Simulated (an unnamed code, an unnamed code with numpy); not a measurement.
# ZrO2: deformation potentials from strained cells, part 2 of 2

Wanted: volume and shear deformation potentials of ZrO2, with elastic constants from the same runs. The cell was relaxed beforehand at this level; its volume lies 1.5 % under that of the starting entry.

unnamed code; DFT PBEsol, scalar-relativistic, plane waves, PAW; PAW set soft_1.

So far. Step 5 (Strained cell: uniform, -0.5 %): The pressure is 2.58 GPa.

**7. Strained cell: along x, -0.5 %**

The same strain reversed: the difference of the two runs gives the linear term.

The cell differs from the one that the last finished run ended in (a 7.684 → 7.607 Å).

Contents of input.yaml:

```yaml
crystal:
  lattice:
    - [7.6070932026, 0.0, 0.0]
    - [0.0, 3.4249518195, 0.0]
    - [0.0, 0.0, 5.3941628254]
  atoms:
    - { symbol: Zr, position: [0.8301156354, 0.25, 0.1432156943] }
    - { symbol: Zr, position: [0.3301156354, 0.25, 0.3567843057] }
    - { symbol: Zr, position: [0.6698843646, 0.75, 0.6432156943] }
    - { symbol: Zr, position: [0.1698843646, 0.75, 0.8567843057] }
    - { symbol: O, position: [0.1099513299, 0.25, 0.1088657414] }
    - { symbol: O, position: [0.3572270639, 0.75, 0.1305985752] }
    - { symbol: O, position: [0.8572270639, 0.75, 0.3694014248] }
    - { symbol: O, position: [0.6099513299, 0.25, 0.3911342586] }
    - { symbol: O, position: [0.3900486701, 0.75, 0.6088657414] }
    - { symbol: O, position: [0.1427729361, 0.25, 0.6305985752] }
    - { symbol: O, position: [0.6427729361, 0.25, 0.8694014248] }
    - { symbol: O, position: [0.8900486701, 0.75, 0.8911342586] }
kpoints:
  mp_grid: { grid: [2, 4, 4] }
hamiltonian:
  xc: pbesol
  pseudopotentials: { kind: paw, paw: { folder: soft_1 }, xc_functional: pbe }
scf:
  occupations: { method: gaussian, width: 0.01 }
  n_extra_bands: 11
output:
  forces: true
  stress: true
  eigenvalues: true
  eigenstates:
    kpoints:
      - [0.0, 0.0, 0.0]
      - [0.0, -0.286931591, -0.408910134]
      - [0.0, -0.286931591, 0.408910134]
      - [0.0, -0.387545732, 0.0]
  write_potential: true
  volumetric_format: npy
basis:
  ecutwfc: 600.0
relax:
  adjacent_minimum: "off"
  f_tol: 0.002
  max_steps: 30
```

Run with:

```bash
$ dft run input.yaml --threads 4 --pin off --max-ram 16384MiB --backend cpu --events-out ev --progress --plain --runs-dir out
```

Numbers of over 12 decimals in the logs are rounded to 6 here.

Output:

```text
[...]
Crystal: 12 atoms, lattice volume = 140.539 Å³
Basis set: ecut = 600 eV, 4671 PW (Γ), exchange–correlation on 128×60×90 points (8 copies of the dense FFT grid, shifted against one another)
Bands: 59, of which v1, the nominal top of the filled ones, is band 48 counted from 1 (47 counted from 0)
Symmetry: 8 space group operations
[...]
- { symbol: O, position: [0.110248, 0.25, 0.108173] }
    - { symbol: O, position: [0.358169, 0.75, 0.130458] }
    - { symbol: O, position: [0.858169, 0.75, 0.369542] }
    - { symbol: O, position: [0.610248, 0.25, 0.391827] }
    - { symbol: O, position: [0.389752, 0.75, 0.608173] }
    - { symbol: O, position: [0.141831, 0.25, 0.630458] }
    - { symbol: O, position: [0.641831, 0.25, 0.869542] }
    - { symbol: O, position: [0.889752, 0.75, 0.891827] }
[key lines of the parts left out:]
SCF converged after 5 iterations
Free energy (F): -21022.980274 eV
Fermi energy:    12.170448 eV
P = ⅓ Tr σ = 0.8691 GPa (8.691 kbar)
```

Run time: 21 s. Hardware: 4 threads of Arm Neoverse V1, shared host; peak memory 0.7 GiB; 83 s of CPU time.

The steps of the relaxation:

| step | energy less that of the first step (eV) | largest force component (eV/Å) |
| --- | --- | --- |
| 1 | 0.0000 | 0.0622 |
| 2 | -0.0008 | 0.0620 |
| 3 | -0.0012 | 0.0083 |
| 4 | -0.0012 | 0.0016 |

The run keeps the 8 symmetry operations that it works with, so distortions that break them were not tested.

The relaxed structure:

```xyz
12
Lattice="7.6071 0.0000 0.0000 0.0000 3.4250 0.0000 0.0000 0.0000 5.3942" Properties=species:S:1:pos:R:3 pbc="T T T"
Zr    6.3120    0.8562    0.7740
Zr    2.5084    0.8562    1.9231
Zr    5.0987    2.5687    3.4711
Zr    1.2951    2.5687    4.6202
O     0.8387    0.8562    0.5835
O     2.7246    2.5687    0.7037
O     6.5282    2.5687    1.9934
O     4.6422    0.8562    2.1136
O     2.9649    2.5687    3.2806
O     1.0789    0.8562    3.4008
O     4.8825    0.8562    4.6905
O     6.7684    2.5687    4.8107
```

From the run's Fermi level; bands 1 to 48 are filled. Levels at the listed points:

| k1 | k2 | k3 | band 46 (eV) | band 47 (eV) | band 48 (eV) | band 49 (eV) | band 50 (eV) | band 51 (eV) |
| --- | --- | --- | --- | --- | --- | --- | --- | --- |
| 0 | 0 | 0 | -2.595 | -2.582 | -2.296 | 2.133 | 2.56 | 2.627 |
| 0 | -0.2869 | -0.4089 | -2.659 | -2.5 | -2.421 | 2.22 | 2.271 | 2.701 |
| 0 | -0.2869 | 0.4089 | -2.659 | -2.5 | -2.421 | 2.22 | 2.271 | 2.701 |
| 0 | -0.3875 | 0 | -2.37 | -2.338 | -2.028 | 2.308 | 2.581 | 2.92 |

First to last step the energy falls by 0.001 eV; the largest move, 0.007 Å, is that of O6 and 3 other atoms alike.

**8. Strained cell: along y, +0.5 %**

A stretch along y gives the potentials and stresses for that axis.

The cell differs from the one that the last finished run ended in (a 7.607 → 7.645 Å, b 3.425 → 3.442 Å).

Changes to input.yaml since step 7:

```diff
@@ -2,4 +2,4 @@
   lattice:
-    - [7.6070932026, 0.0, 0.0]
-    - [0.0, 3.4249518195, 0.0]
+    - [7.6453198016, 0.0, 0.0]
+    - [0.0, 3.4420765786, 0.0]
     - [0.0, 0.0, 5.3941628254]
```

Output:

```text
[...]
Crystal: 12 atoms, lattice volume = 141.952 Å³
Basis set: ecut = 600 eV, 4763 PW (Γ), exchange–correlation on 128×60×90 points (8 copies of the dense FFT grid, shifted against one another)
Bands: 59, of which v1, the nominal top of the filled ones, is band 48 counted from 1 (47 counted from 0)
Symmetry: 8 space group operations
[...]
- { symbol: O, position: [0.109895, 0.25, 0.108959] }
    - { symbol: O, position: [0.356405, 0.75, 0.131637] }
    - { symbol: O, position: [0.856405, 0.75, 0.368363] }
    - { symbol: O, position: [0.609895, 0.25, 0.391041] }
    - { symbol: O, position: [0.390105, 0.75, 0.608959] }
    - { symbol: O, position: [0.143595, 0.25, 0.631637] }
    - { symbol: O, position: [0.643595, 0.25, 0.868363] }
    - { symbol: O, position: [0.890105, 0.75, 0.891041] }
[key lines of the parts left out:]
SCF converged after 5 iterations
Free energy (F): -21022.979993 eV
Fermi energy:    12.005383 eV
P = ⅓ Tr σ = -0.7953 GPa (-7.953 kbar)
```

Run time: 34 s. Hardware: 4 threads; peak memory 0.7 GiB.

From the run's Fermi level; bands 1 to 48 are filled. Levels at the listed points:

| k1 | k2 | k3 | band 46 (eV) | band 47 (eV) | band 48 (eV) | band 49 (eV) | band 50 (eV) | band 51 (eV) |
| --- | --- | --- | --- | --- | --- | --- | --- | --- |
| 0 | 0 | 0 | -2.586 | -2.543 | -2.264 | 2.106 | 2.576 | 2.623 |
| 0 | -0.2869 | -0.4089 | -2.651 | -2.482 | -2.402 | 2.22 | 2.262 | 2.702 |
| 0 | -0.2869 | 0.4089 | -2.651 | -2.482 | -2.402 | 2.22 | 2.262 | 2.702 |
| 0 | -0.3875 | 0 | -2.363 | -2.306 | -2.015 | 2.323 | 2.578 | 2.92 |

**9. Strained cell: along y, -0.5 %**

The opposite sign, so that central differences cancel the even orders.

The cell differs from the one that the last finished run ended in (b 3.442 → 3.408 Å).

Changes to input.yaml since step 8:

```diff
@@ -3,3 +3,3 @@
     - [7.6453198016, 0.0, 0.0]
-    - [0.0, 3.4420765786, 0.0]
+    - [0.0, 3.4078270604, 0.0]
     - [0.0, 0.0, 5.3941628254]
```

Output:

```text
[...]
Crystal: 12 atoms, lattice volume = 140.539 Å³
Basis set: ecut = 600 eV, 4691 PW (Γ), exchange–correlation on 128×60×90 points (8 copies of the dense FFT grid, shifted against one another)
Bands: 59, of which v1, the nominal top of the filled ones, is band 48 counted from 1 (47 counted from 0)
Symmetry: 8 space group operations
[...]
- { symbol: O, position: [0.110007, 0.250000, 0.108737] }
    - { symbol: O, position: [0.358055, 0.750000, 0.129569] }
    - { symbol: O, position: [0.858055, 0.750000, 0.370431] }
    - { symbol: O, position: [0.610007, 0.250000, 0.391263] }
    - { symbol: O, position: [0.389993, 0.750000, 0.608737] }
    - { symbol: O, position: [0.141945, 0.250000, 0.629569] }
    - { symbol: O, position: [0.641945, 0.250000, 0.870431] }
    - { symbol: O, position: [0.889993, 0.750000, 0.891263] }
[key lines of the parts left out:]
SCF converged after 5 iterations
Free energy (F): -21022.979654 eV
Fermi energy:    12.168205 eV
P = ⅓ Tr σ = 0.8443 GPa (8.443 kbar)
```

Wall time 26 s (4 threads); peak memory 0.7 GiB; 1.7 min of CPU time.

From the run's Fermi level; bands 1 to 48 are filled. Levels at the listed points:

| k1 | k2 | k3 | band 46 (eV) | band 47 (eV) | band 48 (eV) | band 49 (eV) | band 50 (eV) | band 51 (eV) |
| --- | --- | --- | --- | --- | --- | --- | --- | --- |
| 0 | 0 | 0 | -2.574 | -2.573 | -2.302 | 2.144 | 2.526 | 2.603 |
| 0 | -0.2869 | -0.4089 | -2.665 | -2.511 | -2.433 | 2.215 | 2.269 | 2.678 |
| 0 | -0.2869 | 0.4089 | -2.665 | -2.511 | -2.433 | 2.215 | 2.269 | 2.678 |
| 0 | -0.3875 | 0 | -2.379 | -2.356 | -2.03 | 2.308 | 2.56 | 2.917 |

**10. Strained cell: along z, +0.5 %**

A stretch along z gives the potentials and stresses for that axis.

The cell differs from the one that the last finished run ended in (b 3.408 → 3.425 Å, c 5.394 → 5.421 Å).

Changes to input.yaml since step 9:

```diff
@@ -3,4 +3,4 @@
     - [7.6453198016, 0.0, 0.0]
-    - [0.0, 3.4078270604, 0.0]
-    - [0.0, 0.0, 5.3941628254]
+    - [0.0, 3.4249518195, 0.0]
+    - [0.0, 0.0, 5.4211336395]
   atoms:
```

Output:

```text
[...]
Crystal: 12 atoms, lattice volume = 141.952 Å³
Basis set: ecut = 600 eV, 4763 PW (Γ), exchange–correlation on 128×60×90 points (8 copies of the dense FFT grid, shifted against one another)
Bands: 59, of which v1, the nominal top of the filled ones, is band 48 counted from 1 (47 counted from 0)
Symmetry: 8 space group operations
[...]
- { symbol: O, position: [0.109656, 0.25, 0.109532] }
    - { symbol: O, position: [0.356710, 0.75, 0.132700] }
    - { symbol: O, position: [0.856710, 0.75, 0.367300] }
    - { symbol: O, position: [0.609656, 0.25, 0.390468] }
    - { symbol: O, position: [0.390344, 0.75, 0.609532] }
    - { symbol: O, position: [0.143290, 0.25, 0.632700] }
    - { symbol: O, position: [0.643290, 0.25, 0.867300] }
    - { symbol: O, position: [0.890344, 0.75, 0.890468] }
[key lines of the parts left out:]
SCF converged after 5 iterations
Free energy (F): -21022.979951 eV
Fermi energy:    12.014542 eV
P = ⅓ Tr σ = -0.7974 GPa (-7.974 kbar)
```

It took 33 s on 4 threads; peak memory 0.7 GiB.

From the run's Fermi level; bands 1 to 48 are filled. Levels at the listed points:

| k1 | k2 | k3 | band 46 (eV) | band 47 (eV) | band 48 (eV) | band 49 (eV) | band 50 (eV) | band 51 (eV) |
| --- | --- | --- | --- | --- | --- | --- | --- | --- |
| 0 | 0 | 0 | -2.587 | -2.584 | -2.32 | 2.125 | 2.53 | 2.605 |
| 0 | -0.2869 | -0.4089 | -2.662 | -2.49 | -2.408 | 2.197 | 2.239 | 2.668 |
| 0 | -0.2869 | 0.4089 | -2.662 | -2.49 | -2.408 | 2.197 | 2.239 | 2.668 |
| 0 | -0.3875 | 0 | -2.395 | -2.324 | -2.03 | 2.294 | 2.562 | 2.874 |

**11. Strained cell: along z, -0.5 %**

The same strain reversed: the difference of the two runs gives the linear term.

The cell differs from the one that the last finished run ended in (c 5.421 → 5.367 Å).

Changes to input.yaml since step 10:

```diff
@@ -4,3 +4,3 @@
     - [0.0, 3.4249518195, 0.0]
-    - [0.0, 0.0, 5.4211336395]
+    - [0.0, 0.0, 5.3671920113]
   atoms:
```

Output:

```text
[...]
Crystal: 12 atoms, lattice volume = 140.539 Å³
Basis set: ecut = 600 eV, 4683 PW (Γ), exchange–correlation on 128×60×90 points (8 copies of the dense FFT grid, shifted against one another)
Bands: 59, of which v1, the nominal top of the filled ones, is band 48 counted from 1 (47 counted from 0)
Symmetry: 8 space group operations
[...]
- { symbol: O, position: [0.110249, 0.250000, 0.108080] }
    - { symbol: O, position: [0.357737, 0.750000, 0.128429] }
    - { symbol: O, position: [0.857737, 0.750000, 0.371571] }
    - { symbol: O, position: [0.610249, 0.250000, 0.391920] }
    - { symbol: O, position: [0.389751, 0.750000, 0.608080] }
    - { symbol: O, position: [0.142263, 0.250000, 0.628429] }
    - { symbol: O, position: [0.642263, 0.250000, 0.871571] }
    - { symbol: O, position: [0.889751, 0.750000, 0.891920] }
[key lines of the parts left out:]
SCF converged after 5 iterations
Free energy (F): -21022.979678 eV
Fermi energy:    12.159383 eV
P = ⅓ Tr σ = 0.8398 GPa (8.398 kbar)
```

Elapsed: 31 s, on 4 threads; peak memory 0.7 GiB.

From the run's Fermi level; bands 1 to 48 are filled. Levels at the listed points:

| k1 | k2 | k3 | band 46 (eV) | band 47 (eV) | band 48 (eV) | band 49 (eV) | band 50 (eV) | band 51 (eV) |
| --- | --- | --- | --- | --- | --- | --- | --- | --- |
| 0 | 0 | 0 | -2.577 | -2.531 | -2.245 | 2.124 | 2.573 | 2.621 |
| 0 | -0.2869 | -0.4089 | -2.654 | -2.501 | -2.426 | 2.239 | 2.293 | 2.713 |
| 0 | -0.2869 | 0.4089 | -2.654 | -2.501 | -2.426 | 2.239 | 2.293 | 2.713 |
| 0 | -0.3875 | 0 | -2.346 | -2.337 | -2.013 | 2.337 | 2.576 | 2.964 |

**12. Deformation potentials**

Levels of different cells share no zero. Differences between bands need none; single edges are taken against the potential at the nuclei and a deep semicore band.

This step: DFT PBEsol, scalar-relativistic, plane waves, PAW; PAW set soft_1 (unnamed code with numpy post-processing).

Numbers from this step:

```yaml
modulus_for_uniform_scaling_voigt: 164.9 GPa
conduction_volume_potential: 1.25 eV, from the deepest semicore band
valence_volume_potential: 3.347 eV, from the deepest semicore band
longitudinal_constants: 261.2, 294.4, 295.6 GPa, along x, y and z of the run's Cartesian frame, ions relaxed
effective_acoustic_potentials: 2.86, 3.4 eV, electrons and holes, as the scattering model takes them: the volume part, with a shear part where a uniaxial potential or b and d were obtained; below cubic symmetry the r.m.s. over the strain directions that were run, each counted once
bulk_modulus: 165.3 GPa
volume_deformation_potential_of_the_gap: -2.097 eV, dE_gap/dlnV
pressure_coefficient_of_the_gap: 12.6 meV/GPa
```

Central differences at +-0.005; hydro per unit volume strain; mean over a degenerate set; potential at the nuclei: smooth potential under a Gaussian of 0.2 Å, mean over atoms; neither reference gives absolute potentials. Deformation, by row:

| strain | band | point | kx (Å⁻¹) | ky (Å⁻¹) | kz (Å⁻¹) | dE/d(strain), from the electrostatic potential at the nuclei (eV) | the same from the deepest semicore band (eV) | lowest branch less the mean (eV) | highest branch less the mean (eV) |
| --- | --- | --- | --- | --- | --- | --- | --- | --- | --- |
| hydro | conduction | Γ | 0 | 0 | 0 | -0.532 | 1.25 | - | - |
| hydro | conduction | (0,0.29,0.41) | 0 | -0.526 | -0.476 | -0.079 | 1.704 | - | - |
| hydro | valence | Γ-Y 0.78 | 0 | -0.711 | 0 | 1.565 | 3.347 | - | - |
| xx | conduction | Γ | 0 | 0 | 0 | -0.785 | 1.104 | - | - |
| xx | conduction | (0,0.29,0.41) | 0 | -0.526 | -0.476 | 0.506 | 2.395 | - | - |
| xx | valence | Γ-Y 0.78 | 0 | -0.711 | 0 | 2.012 | 3.901 | - | - |
| yy | conduction | Γ | 0 | 0 | 0 | -3.645 | -1.774 | - | - |
| yy | conduction | (0,0.29,0.41) | 0 | -0.526 | -0.476 | 0.72 | 2.591 | - | - |
| yy | valence | Γ-Y 0.78 | 0 | -0.711 | 0 | 1.599 | 3.471 | - | - |
| zz | conduction | Γ | 0 | 0 | 0 | 2.868 | 4.489 | - | - |
| zz | conduction | (0,0.29,0.41) | 0 | -0.526 | -0.476 | -1.457 | 0.164 | - | - |
| zz | valence | Γ-Y 0.78 | 0 | -0.711 | 0 | 1.086 | 2.707 | - | - |

One per cent more volume, by uniform scaling, moves the gap of 4.15 eV by -21 meV.

**13. Results**

```yaml
modulus_for_uniform_scaling_voigt: 164.9 GPa
conduction_volume_potential: 1.25 eV, from the deepest semicore band
valence_volume_potential: 3.347 eV, from the deepest semicore band
longitudinal_constants: 261.2, 294.4, 295.6 GPa, along x, y and z of the run's Cartesian frame, ions relaxed
effective_acoustic_potentials: 2.86, 3.4 eV, electrons and holes, as the scattering model takes them: the volume part, with a shear part where a uniaxial potential or b and d were obtained; below cubic symmetry the r.m.s. over the strain directions that were run, each counted once
bulk_modulus: 165.3 GPa
volume_deformation_potential_of_the_gap: -2.097 eV, dE_gap/dlnV
pressure_coefficient_of_the_gap: 12.6 meV/GPa
```

**Reading.** The gap changes by -2.10 eV per unit of uniform volume strain, and by 13 meV per GPa of hydrostatic pressure. Uniform shrinking of the cell opens the gap. Differences between bands need no reference. Shifts of a single edge depend on the reference, and neither one used here is absolute. Spin–orbit coupling is left out, which can shift and split bands of the heavier elements. The PAW files were made for PBE, whichever functional acts on the valence electrons.

[Launcher and loader lines and one remark on files are left out of these logs.]

[Logs are printed without paths, hosts, clocks, repeated set-up lines and the standing remarks that a program may print on its own settings, such as how far it seeks lower states.]

[Hosts, paths, dates, database ids (printed as entryN), source tags and the programs' standing remarks are cut or masked in the printed files.]
